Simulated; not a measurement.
Records of electronic-structure calculations. Some values are withheld and marked by numbers in brackets.

```xyz
6
Lattice="3.300 0.000 0.000 0.000 3.780 0.000 0.000 0.000 20.187" Properties=species:S:1:pos:R:3 subject="Bands by layer and vacuum level of monolayer VClO" method="DFT, PBEsol+U, plane-wave PAW, default files, scalar-relativistic" program="unnamed code" settings_of_one_run="cutoff 420 eV, 8×8×1 k-mesh, Fermi-Dirac occupations, smearing width 0.02 eV, collinear spin, photon energies (21.2, 150, 250, 1486.7, 9251.7) eV, gaussian fwhm 0.15 eV, lorentzian fwhm at zero 0.05 eV, sample temperature 300 K, light linear, emission gaussian fwhm 0.3 eV, DOS method Gaussian, spectral half width 0.1 eV, supercell matrix ([1, 0, 0], [0, 1, 0], [0, 0, 1]), primitive lattice ([3.3, 0.0, 0.0], [0.0, 3.78, 0.0], [0.0, 0.0, 20.187378]) Å, paw, starting moments 0 2 0 0 2 0 μB" cost="4 runs, 2.7 min in all on 4 threads of Intel Xeon Platinum 8488C (Sapphire Rapids), shared host (the runs of this entry)" notes="The program’s warnings: xc potential rough in thin density. The metal moments are parallel here, while many such compounds order antiferromagnetically, which changes gaps and band edges. The affinity uses the Kohn–Sham gap, which is too small, so the true affinity is lower and the true ionisation potential usually higher." ionisation_potential="[1]" electron_affinity_kohn_sham="[2]"
Cl    1.650    1.890   12.709
V     0.000    1.890   11.009
O     0.000    0.000   10.448
O     1.650    1.890    9.739
V     1.650    0.000    9.179
Cl    0.000    0.000    7.479
```

Fill in the bracketed values.

[1] ionisation potential (VClO): 6.59 eV. The valence top of monolayer VClO lies 6.59 eV below the vacuum and the lowest empty level 5.09 eV.
[2] electron affinity (Kohn–Sham) (VClO): 5.09 eV. The valence top of monolayer VClO lies 6.59 eV below the vacuum and the lowest empty level 5.09 eV.

[Logs are printed without paths, hosts, clocks, repeated set-up lines and the standing remarks that a program may print on its own settings, such as how far it seeks lower states.]

[Hosts, paths, dates, database ids (printed as entryN), source tags and the programs' standing remarks are cut or masked in the printed files.]

[Maps of the electrostatic potential energy from the program leave out the sawtooth potential of an applied field or a dipole correction, so their vacuum need not be flat; work functions include it.]
